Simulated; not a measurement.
# Magnetic state of hypothetical BaGd2 from several starts, part 2 of 2

Aim: find out whether hypothetical BaGd2 carries moments, and which collinear order costs least.

Plane-wave spin-polarised DFT; first run at PBE; each input names its own settings.

So far: Starting point; A first, coarse relaxation; Relaxing the structure. The relaxed cell has a = 3.802, c = 17.058 Å (conventional setting).

In doubt: couplings from runs with rigid moments are approximate, which bears on exchange couplings and what follows from them.

## (4) Start 1: ferro ++

Level of this step: PBE; plane-wave spin-polarised DFT, collinear, default PAW files, self-consistent single point.

The density is converged from the given moments; the state reached depends on that start.

All moments start parallel, the simplest order.

Input file input.yaml:

```yaml
crystal:
  lattice:
    - [-1.90097496, 1.90097496, 8.52894128]
    - [1.90097496, -1.90097496, 8.52894128]
    - [1.90097496, 1.90097496, -8.52894128]
  atoms:
    - { symbol: Gd, position: [0.68236937, 0.68236937, 0.0], spin: 7.0 }
    - { symbol: Gd, position: [0.31763063, 0.31763063, 0.0], spin: 7.0 }
    - { symbol: Ba, position: [0.0, 0.0, 0.0] }
magnetization:
  spin_polarized: true
kpoints:
  mp_grid: { grid: [12, 12, 12] }
hamiltonian:
  xc: pbe
scf:
  occupations: { method: fermi_dirac, width: 0.1 }
  lower_state_search: "off"
checkpoint:
  write: ground.run
  compress: false
  write_wavefunctions: false
  write_every: 100000
output:
  write_density: true
  write_potential: true
  elf: true
  volumetric_format: npy
```

The run is started by

```console
$ dft run input.yaml --threads 2 --pin off --max-ram 5120MiB --backend cpu --events-out ev --progress --plain --runs-dir out
```

Numbers of over 12 decimals in the logs are rounded to 6 here.

The log of the run:

```text
[...]
Crystal: 3 atoms, lattice volume = 123.284 Å³
Basis set: ecut = 420 eV, 2425 PW (Γ), FFT grids on a1−a2, a2, a1+a3
Bands: 36, of which v1, the nominal top of the filled ones, is band 23 counted from 1 (22 counted from 0)
Symmetry: 16 space group operations
[...]
k-points: 163 of 1728
[...]
Starting moments: Σ|m| = 14 μB on 2 of 3 sites
[...]
SCF iter   1: F=—  HF=-24608.707987 eV  |F-HF|=—  |Δ(HF+E_count)|=         —  Δρ=2.14e-1 (↑1.72e-1 ↓2.14e-1)  dr2=2.49e0  dr2_m=4.19e1  M=16.277 μB ∫|m|=16.291 μB  β_m=1.00  ethr=3.10e-3  ⟨swp⟩=7.6  Hψ=55901  notcnv=0
[...]
SCF iter  25: F=-24613.629157 eV  HF=-24613.629157 eV  |F-HF|=1.98e-8  |Δ(HF+E_count)|=   1.85e-8  Δρ=3.74e-6 (↑6.76e-7 ↓3.74e-6)  dr2=2.47e-8  dr2_m=4.45e-9  M=15.267 μB ∫|m|=15.300 μB  ethr=2.17e-10  ⟨swp⟩=4.2  Hψ=36607  notcnv=0
SCF 1 converged in 25 iterations: F = -24613.629157 eV  dr2 = 2.47e-8
[...]
SCF converged after 25 iterations
Magnetization: 15.2668 μB (30.6334 up, 15.3666 down)
Absolute magnetization: 15.2999 μB (∫|ρ↑−ρ↓|, with the PAW one-centre terms)
[...]
Per-site moments (μB) at R_I (Å): [(7.288046, 1.461375), (7.288046, 1.461375), (0.014815, 1.568304342)]
Free energy (F): -24613.629157 eV
[...]
Internal energy: -24613.400872 eV  (E = F + TS)
E sigma→0 (E₀):  -24613.515015 eV
Entropy (-TS):   -0.228286 eV (-76.095 meV/atom)
Fermi energy:    9.631298 eV
[...]
--- Band table (eV; the first three rows and the last of 326) ---
  k-point 0 ↑: bands = [... 19 lower, 4.9544, 4.9868, 4.9966, 4.9966, 5.0014, 5.0014, 5.0062, 5.2438, ... 9 higher]
  k-point 1 ↑: bands = [... 19 lower, 4.9572, 4.9869, 4.9956, 4.9964, 4.9975, 4.9997, 5.0045, 5.4583, ... 9 higher]
  k-point 2 ↑: bands = [... 19 lower, 4.9678, 4.9813, 4.9896, 4.9937, 4.9960, 4.9993, 5.0009, 6.0621, ... 9 higher]
  k-point 162 ↓: bands = [... 19 lower, 10.0763, 10.0763, 10.0793, 10.1169, 10.1284, 10.1284, 10.2029, 10.2029, ... 9 higher]
```

Wall time 2.2 min (2 threads of Arm Neoverse V1, shared host); peak memory 1.1 GiB.

Site moment by atom:

```tsv
atom	site moment (μB)
Gd1	7.29
Gd2	7.29
Ba3	0.01
```

The run ends ferromagnetic, with moments up to 7.29 μB.

Spin density in the ac plane of the conventional cell at fractional y = 0.000, with atoms of Gd and Ba within 0.2 Å of it.

Values in e/Å³, 24 rows by 14 columns, each cell a mean:
```
 0  0  0  0  0  0  0  0  0  0  0  0  0  0
 0  0  0  0  0  0  0  0  0  0  0  0  0  0
 0  0  0  0  0  0  0  0  0  0  0  0  0  0
 0  0  0  0  0  0  0  0  0  0  0  0  0  0
 0  0  0  0  0  0  0  0  0  0  0  0  0  0
 0  0  0  0  0  0  0  0  0  0  0  0  0  0
 2  1  0  0  0  0  0  0  0  0  0  0  1  2
12  7  2  0  0  0  0  0  0  0  0  1  4 10
 2  1  0  0  0  0  0  0  0  0  0  0  1  2
 0  0  0  0  0  0  0  0  0  0  0  0  0  0
 0  0  0  0  0  0  0  0  0  0  0  0  0  0
 0  0  0  0  0  0  0  0  0  0  0  0  0  0
 0  0  0  0  0  0  0  0  0  0  0  0  0  0
 0  0  0  0  0  0  0  0  0  0  0  0  0  0
 0  0  0  0  0  0  0  0  0  0  0  0  0  0
 4  3  1  0  0  0  0  0  0  0  0  0  1  3
11  6  2  0  0  0  0  0  0  0  0  1  3  9
 1  0  0  0  0  0  0  0  0  0  0  0  0  1
 0  0  0  0  0  0  0  0  0  0  0  0  0  0
 0  0  0  0  0  0  0  0  0  0  0  0  0  0
 0  0  0  0  0  0  0  0  0  0  0  0  0  0
 0  0  0  0  0  0  0  0  0  0  0  0  0  0
 0  0  0  0  0  0  0  0  0  0  0  0  0  0
 0  0  0  0  0  0  0  0  0  0  0  0  0  0
```
Columns run along a (3.8 Å), rows up along c (17.1 Å), edges of the conventional cell, whose origin can differ from the input's. Atoms in or near the plane, at fractional coordinates: Gd at (0.00, 0.68), Gd at (0.00, 0.32), Ba at (0.00, 0.00).

Valence density in the ac plane of the conventional cell at fractional y = 0.000, with atoms of Gd and Ba within 0.2 Å of it. It is the smooth field of the valence electrons, not physical close to the nuclei.

Values in e/Å³, 24 rows by 14 columns, each cell a mean:
```
 1  1  1  1  0  0  0  0  0  0  1  1  1  1
 1  0  0  0  0  0  0  0  0  0  0  0  0  1
 0  0  0  0  0  0  0  0  0  0  0  0  0  0
 0  0  0  0  0  0  0  0  0  0  0  0  0  0
 0  0  0  0  0  0  0  0  0  0  0  0  0  0
 0  0  0  0  0  0  0  0  0  0  0  0  0  0
 4  3  1  0  0  0  0  0  0  0  0  1  2  3
12  9  4  1  0  0  0  0  0  0  1  2  6 11
 4  3  1  0  0  0  0  0  0  0  0  1  2  3
 0  0  0  0  0  0  0  0  0  0  0  0  0  0
 0  0  0  0  0  0  0  0  0  0  0  0  0  0
 0  0  0  0  0  0  0  0  0  0  0  0  0  0
 0  0  0  0  0  0  0  0  0  0  0  0  0  0
 0  0  0  0  0  0  0  0  0  0  0  0  0  0
 0  0  0  0  0  0  0  0  0  0  0  0  0  0
 6  5  2  1  0  0  0  0  0  0  0  1  3  5
11  9  4  1  0  0  0  0  0  0  1  2  6 10
 2  1  1  0  0  0  0  0  0  0  0  0  1  2
 0  0  0  0  0  0  0  0  0  0  0  0  0  0
 0  0  0  0  0  0  0  0  0  0  0  0  0  0
 0  0  0  0  0  0  0  0  0  0  0  0  0  0
 0  0  0  0  0  0  0  0  0  0  0  0  0  0
 1  1  1  0  0  0  0  0  0  0  0  0  1  1
 1  1  1  1  0  0  0  0  0  0  1  1  1  1
```
Columns run along a (3.8 Å), rows up along c (17.1 Å), edges of the conventional cell, whose origin can differ from the input's. Atoms in or near the plane, at fractional coordinates: Gd at (0.00, 0.68), Gd at (0.00, 0.32), Ba at (0.00, 0.00).

ELF in the ac plane of the conventional cell at fractional y = 0.000, with atoms of Gd and Ba within 0.2 Å of it. It is the smooth field of the valence electrons, not physical close to the nuclei.

Values, 24 rows by 14 columns, each cell a mean:
```
0.41 0.57 0.79 0.79 0.54 0.22 0.08 0.07 0.12 0.33 0.68 0.82 0.71 0.48
0.60 0.56 0.47 0.32 0.19 0.16 0.21 0.23 0.18 0.16 0.23 0.39 0.52 0.58
0.20 0.21 0.21 0.24 0.29 0.33 0.37 0.39 0.36 0.31 0.27 0.23 0.21 0.20
0.58 0.56 0.52 0.45 0.37 0.30 0.26 0.26 0.27 0.33 0.41 0.48 0.54 0.57
0.55 0.53 0.51 0.47 0.42 0.37 0.34 0.34 0.35 0.39 0.44 0.49 0.52 0.54
0.24 0.24 0.24 0.28 0.39 0.52 0.60 0.63 0.57 0.47 0.34 0.25 0.23 0.24
0.69 0.67 0.56 0.35 0.22 0.30 0.49 0.56 0.41 0.24 0.25 0.45 0.61 0.69
0.46 0.72 0.81 0.65 0.29 0.15 0.21 0.27 0.17 0.17 0.44 0.75 0.81 0.62
0.71 0.68 0.59 0.37 0.16 0.14 0.23 0.27 0.19 0.13 0.23 0.47 0.64 0.70
0.23 0.22 0.19 0.19 0.23 0.30 0.36 0.38 0.34 0.27 0.21 0.19 0.20 0.23
0.50 0.48 0.43 0.35 0.27 0.22 0.18 0.18 0.19 0.23 0.30 0.38 0.45 0.49
0.60 0.53 0.40 0.25 0.14 0.08 0.06 0.05 0.07 0.10 0.18 0.31 0.46 0.57
0.60 0.54 0.42 0.27 0.16 0.10 0.07 0.07 0.08 0.12 0.20 0.33 0.47 0.58
0.41 0.40 0.38 0.34 0.30 0.26 0.24 0.24 0.25 0.28 0.32 0.36 0.39 0.41
0.31 0.28 0.21 0.17 0.19 0.26 0.35 0.38 0.32 0.23 0.17 0.18 0.24 0.29
0.70 0.75 0.70 0.47 0.20 0.13 0.20 0.24 0.16 0.13 0.30 0.59 0.73 0.74
0.50 0.73 0.80 0.62 0.28 0.16 0.26 0.32 0.21 0.18 0.42 0.73 0.80 0.64
0.60 0.54 0.43 0.27 0.23 0.36 0.56 0.62 0.48 0.29 0.22 0.34 0.48 0.57
0.26 0.27 0.29 0.34 0.43 0.51 0.56 0.57 0.54 0.48 0.39 0.32 0.28 0.27
0.61 0.59 0.55 0.48 0.40 0.33 0.29 0.28 0.30 0.35 0.43 0.51 0.56 0.60
0.50 0.49 0.47 0.43 0.37 0.32 0.29 0.29 0.30 0.34 0.40 0.45 0.48 0.49
0.19 0.19 0.18 0.19 0.24 0.30 0.36 0.38 0.34 0.27 0.21 0.18 0.18 0.20
0.71 0.69 0.62 0.45 0.24 0.15 0.16 0.17 0.15 0.17 0.33 0.54 0.66 0.70
0.23 0.42 0.75 0.83 0.61 0.25 0.08 0.06 0.12 0.38 0.74 0.83 0.64 0.31
```
Columns run along a (3.8 Å), rows up along c (17.1 Å), edges of the conventional cell, whose origin can differ from the input's. Atoms in or near the plane, at fractional coordinates: Gd at (0.00, 0.68), Gd at (0.00, 0.32), Ba at (0.00, 0.00).

## (5) Start 2: antiferro +−

Now an order with opposed moments, at the same cutoff and smearing.

input.yaml, the sections that differ from step 4:

```yaml
crystal:
  lattice:
    - [-1.90097496, 1.90097496, 8.52894128]
    - [1.90097496, -1.90097496, 8.52894128]
    - [1.90097496, 1.90097496, -8.52894128]
  atoms:
    - { symbol: Gd, position: [0.68236937, 0.68236937, 0.0], spin: 7.0 }
    - { symbol: Gd, position: [0.31763063, 0.31763063, 0.0], spin: -7.0 }
    - { symbol: Ba, position: [0.0, 0.0, 0.0] }
# magnetization, kpoints, hamiltonian, scf, checkpoint: as in step 4
# output: removed
```

The log of the run:

```text
[...]
Crystal: 3 atoms, lattice volume = 123.284 Å³
Basis set: ecut = 420 eV, 2425 PW (Γ), FFT grids on a1+a3, a2+a3, a3
Bands: 36, of which v1, the nominal top of the filled ones, is band 23 counted from 1 (22 counted from 0)
Symmetry: 8 space group operations
[...]
k-points: 163 of 1728 (time reversal used)
[...]
Starting moments: Σ|m| = 14 μB on 2 of 3 sites
Starting magnetic order: antiferromagnet; an inversion exchanges its spin sublattices: spin-degenerate at every k-point
[...]
SCF iter   1: F=—  HF=-24608.790018 eV  |F-HF|=—  |Δ(HF+E_count)|=         —  Δρ=1.94e-1 (↑1.94e-1 ↓1.94e-1)  dr2=2.45e0  dr2_m=4.19e1  M=-0.000 μB ∫|m|=15.848 μB  β_m=1.00  ethr=3.10e-3  ⟨swp⟩=7.4  Hψ=58186  notcnv=0
[...]
SCF iter  21: F=-24613.618657 eV  HF=-24613.618657 eV  |F-HF|=4.04e-8  |Δ(HF+E_count)|=   1.21e-8  Δρ=3.75e-6 (↑3.75e-6 ↓1.24e-6)  dr2=3.47e-8  dr2_m=3.26e-9  M=0.000 μB ∫|m|=15.437 μB  ethr=2.17e-10  ⟨swp⟩=3.0  Hψ=27673  notcnv=0
SCF 1 converged in 21 iterations: F = -24613.618657 eV  dr2 = 3.47e-8
[...]
SCF converged after 21 iterations
Magnetization: 0.0000 μB (23.0000 up, 23.0000 down)
Absolute magnetization: 15.4380 μB (∫|ρ↑−ρ↓|, with the PAW one-centre terms)
[...]
Per-site moments (μB) at R_I (Å): [(7.254132, 1.461375), (-7.254099, 1.461375), (9.465738726555264e-7, 1.568304342)]
Free energy (F): -24613.618657 eV
[...]
Internal energy: -24613.403786 eV  (E = F + TS)
E sigma→0 (E₀):  -24613.511221 eV
Entropy (-TS):   -0.214871 eV (-71.624 meV/atom)
Fermi energy:    9.573356 eV
[...]
```

Run time: 2.7 min. Hardware: 2 threads; peak memory 1.2 GiB; 5.4 min of CPU time.

Site moment by atom:

```tsv
atom	site moment (μB)
Gd1	7.25
Gd2	-7.25
Ba3	0.00
```

The run ends antiferromagnetic, with moments up to 7.25 μB, 3.50 meV an atom above the first run in free energy.

## (6) Start 3: antiferro q=(1/2,1/2,1/2) +−−+

Wavevectors q are in fractions of the reciprocal vectors of the first cell as typed.

This order needs a doubled cell of 6 atoms.

input.yaml, the sections that differ from step 5:

```yaml
crystal:
  lattice:
    - [-3.80194992, 3.80194992, 17.05788256]
    - [0.0, 0.0, 17.05788256]
    - [0.0, 3.80194992, 0.0]
  atoms:
    - { symbol: Gd, position: [0.0, 0.68236937, 0.0], spin: 7.0 }
    - { symbol: Gd, position: [0.5, 0.68236937, 0.0], spin: -7.0 }
    - { symbol: Gd, position: [0.0, 0.31763063, 0.0], spin: -7.0 }
    - { symbol: Gd, position: [0.5, 0.31763063, 0.0], spin: 7.0 }
    - { symbol: Ba, position: [0.0, 0.0, 0.0] }
    - { symbol: Ba, position: [0.5, 0.0, 0.0] }
kpoints:
  mp_grid: { grid: [6, 12, 12] }
# magnetization, hamiltonian, scf, checkpoint: as in step 5
```

The log of the run:

```text
[...]
Crystal: 6 atoms, lattice volume = 246.569 Å³
Basis set: ecut = 420 eV, 4833 PW (Γ)
Bands: 72, of which v1, the nominal top of the filled ones, is band 46 counted from 1 (45 counted from 0)
Symmetry: 16 space group operations
[...]
k-points: 100 of 864
[...]
Starting moments: Σ|m| = 28 μB on 4 of 6 sites
[...]
Per-site moments (μB) at R_I (Å): [(7.311488, 1.461375), (-7.311488, 1.461375), (-7.311488, 1.461375), (7.311488, 1.461375), (-6.911964150377931e-17, 1.568304342), (5.427812615454504e-16, 1.568304342)]
Free energy (F): -49227.301879 eV
[...]
Internal energy: -49226.862645 eV  (E = F + TS)
E sigma→0 (E₀):  -49227.082262 eV
Entropy (-TS):   -0.439234 eV (-73.206 meV/atom)
Fermi energy:    9.651505 eV
[...]
[key lines of the parts left out:]
SCF converged after 26 iterations
Magnetization: 0.0000 μB (46.0000 up, 46.0000 down)
```

Run time: 3.1 min. Hardware: 2 threads; peak memory 2.2 GiB; 6 min of CPU time.

Site moment by atom:

```tsv
atom	site moment (μB)
Gd1	7.31
Gd2	-7.31
Gd3	-7.31
Gd4	7.31
Ba5	0.00
Ba6	0.00
```

The run ends antiferromagnetic, with moments up to 7.31 μB, 7.26 meV an atom below the first run in free energy.

## (7) Start 4: antiferro q=(0,0,1/2) +−−+

The density is converged from the given moments; the state reached depends on that start.

This order needs a doubled cell of 6 atoms.

This run holds the same structure in another cell (a 17.885 → 8.943 Å, b 17.058 → 8.943 Å, c 3.802 → 17.885 Å, α 90.0 → 155.5°, β 77.7 → 155.5°, γ 17.5 → 35.0°).

input.yaml, the sections that differ from step 6:

```yaml
crystal:
  lattice:
    - [-1.90097496, 1.90097496, 8.52894128]
    - [1.90097496, -1.90097496, 8.52894128]
    - [3.80194992, 3.80194992, -17.05788256]
  atoms:
    - { symbol: Gd, position: [0.68236937, 0.68236937, 0.0], spin: 7.0 }
    - { symbol: Gd, position: [0.68236937, 0.68236937, 0.5], spin: -7.0 }
    - { symbol: Gd, position: [0.31763063, 0.31763063, 0.0], spin: -7.0 }
    - { symbol: Gd, position: [0.31763063, 0.31763063, 0.5], spin: 7.0 }
    - { symbol: Ba, position: [0.0, 0.0, 0.0] }
    - { symbol: Ba, position: [0.0, 0.0, 0.5] }
kpoints:
  mp_grid: { grid: [12, 12, 6] }
# magnetization, hamiltonian, scf, checkpoint: as in step 6
```

The log of the run:

```text
[...]
Crystal: 6 atoms, lattice volume = 246.569 Å³
Basis set: ecut = 420 eV, 4797 PW (Γ), FFT grids on a1+a2+a3, a2, −a1+a2
Bands: 72, of which v1, the nominal top of the filled ones, is band 46 counted from 1 (45 counted from 0)
Symmetry: 8 space group operations
[...]
k-points: 154 of 864
[...]
Starting moments: Σ|m| = 28 μB on 4 of 6 sites
[...]
Per-site moments (μB) at R_I (Å): [(7.194708, 1.461375), (-7.194708, 1.461375), (-7.194708, 1.461375), (7.194708, 1.461375), (-2.4399385334232033e-16, 1.568304342), (2.453574989678875e-16, 1.568304342)]
Free energy (F): -49227.187655 eV
[...]
Internal energy: -49226.737888 eV  (E = F + TS)
E sigma→0 (E₀):  -49226.962772 eV
Entropy (-TS):   -0.449767 eV (-74.961 meV/atom)
Fermi energy:    9.556273 eV
[...]
[key lines of the parts left out:]
SCF converged after 19 iterations
Magnetization: 0.0000 μB (46.0000 up, 46.0000 down)
```

Elapsed: 3.2 min, on 2 threads; peak memory 2.8 GiB.

The run ends antiferromagnetic, with moments up to 7.19 μB, 11.8 meV an atom above the first run in free energy.

## (8) Energies of the orders

Lowest of the starts tried; no proof of the ground state. Ranking, by row:

```tsv
typed order	final state	order kept	energy over the lowest (meV an atom)	energy (meV a magnetic atom)	largest moment (μB)	net moment (μB a cell)	atoms
antiferro q=(1/2,1/2,1/2) +--+	antiferromagnetic	yes	0	0	7.311	0	6
ferro ++	ferromagnetic	yes	7.261	10.89	7.288	15.27	3
antiferro +-	antiferromagnetic	yes	10.76	16.14	7.254	0	3
antiferro q=(0,0,1/2) +--+	antiferromagnetic	yes	19.04	28.56	7.195	0	6
```

## (9) Do the couplings give these energies?

Couplings from a run on the lowest state (rigid moments), for some of the shells:

```tsv
pair	distance (Å)	mean J (meV)	range within the shell (meV)
Gd–Gd	3.54	10.1	0
Gd–Gd	3.80	4.21	0
Gd–Gd	5.38	-0.168	0
Gd–Gd	6.22	-0.274	0
Gd–Gd	6.44	0.0608	0
Gd–Gd	7.29	-0.456	0
Gd–Gd	7.60	-0.106	0
Gd–Gd	8.22	-0.396	0
```

With E = −Σ J e·e over ordered pairs, summed pair by pair out to 10.84 Å, the orders cost (meV a magnetic atom):

```tsv
typed order	self-consistent	from the couplings
antiferro q=(1/2,1/2,1/2) +--+	0.0	0.0
ferro ++	10.9	7.8
antiferro +-	16.1	85.4
antiferro q=(0,0,1/2) +--+	28.6	82.1
```

## (10) Results

```yaml
lowest_state_found: antiferromagnetic (typed antiferro q=(1/2,1/2,1/2) +−−+)
largest_site_moment_in_that_state: 7.31 μB
net_moment_a_cell_in_that_state: 0 μB
next_state: ferromagnetic, 10.9 meV a magnetic atom higher
```

In words: Of the runs that finished, the antiferromagnetic state from the start «antiferro q=(1/2,1/2,1/2) +−−+» lies lowest, with moments up to 7.31 μB, 11 meV a magnetic atom below the next, a ferromagnetic state. The moments on Gd change by no more than 2 % between the orders, so they keep their size. The couplings rank the orders otherwise than the self-consistent runs; why was not tested. These are free energies at a smearing of 0.1 eV. Over both relaxations the volume changed by +7.9 %. The shortest Gd–Gd distance went from 3.83 to 3.54 Å.

To bear in mind: Only free energies at a smearing of 0.1 eV are compared; with states at the Fermi level the differences shift at zero width. Only the starts of this study were tried; further patterns, canted and longer-period orders are not in the ranking. The program's own search for lower states was off in the run that this rests on. Without a U the 4f levels lie too near the Fermi level, which distorts moments, couplings and any orbital moment. The 4f shell is half filled, so it carries no orbital moment to first order.

[Logs and program files are shortened in this print: banners, set-up blocks, solver, clock and traceback lines can be left out without a mark of their own.]

[Logs are printed without paths, hosts, clocks, repeated set-up lines and the standing remarks that a program may print on its own settings, such as how far it seeks lower states.]

[Hosts, paths, dates, database ids (printed as entryN), source tags and the programs' standing remarks are cut or masked in the printed files.]

[Where a cell is said to come from a database of computed structures, the database is the Materials Project.]
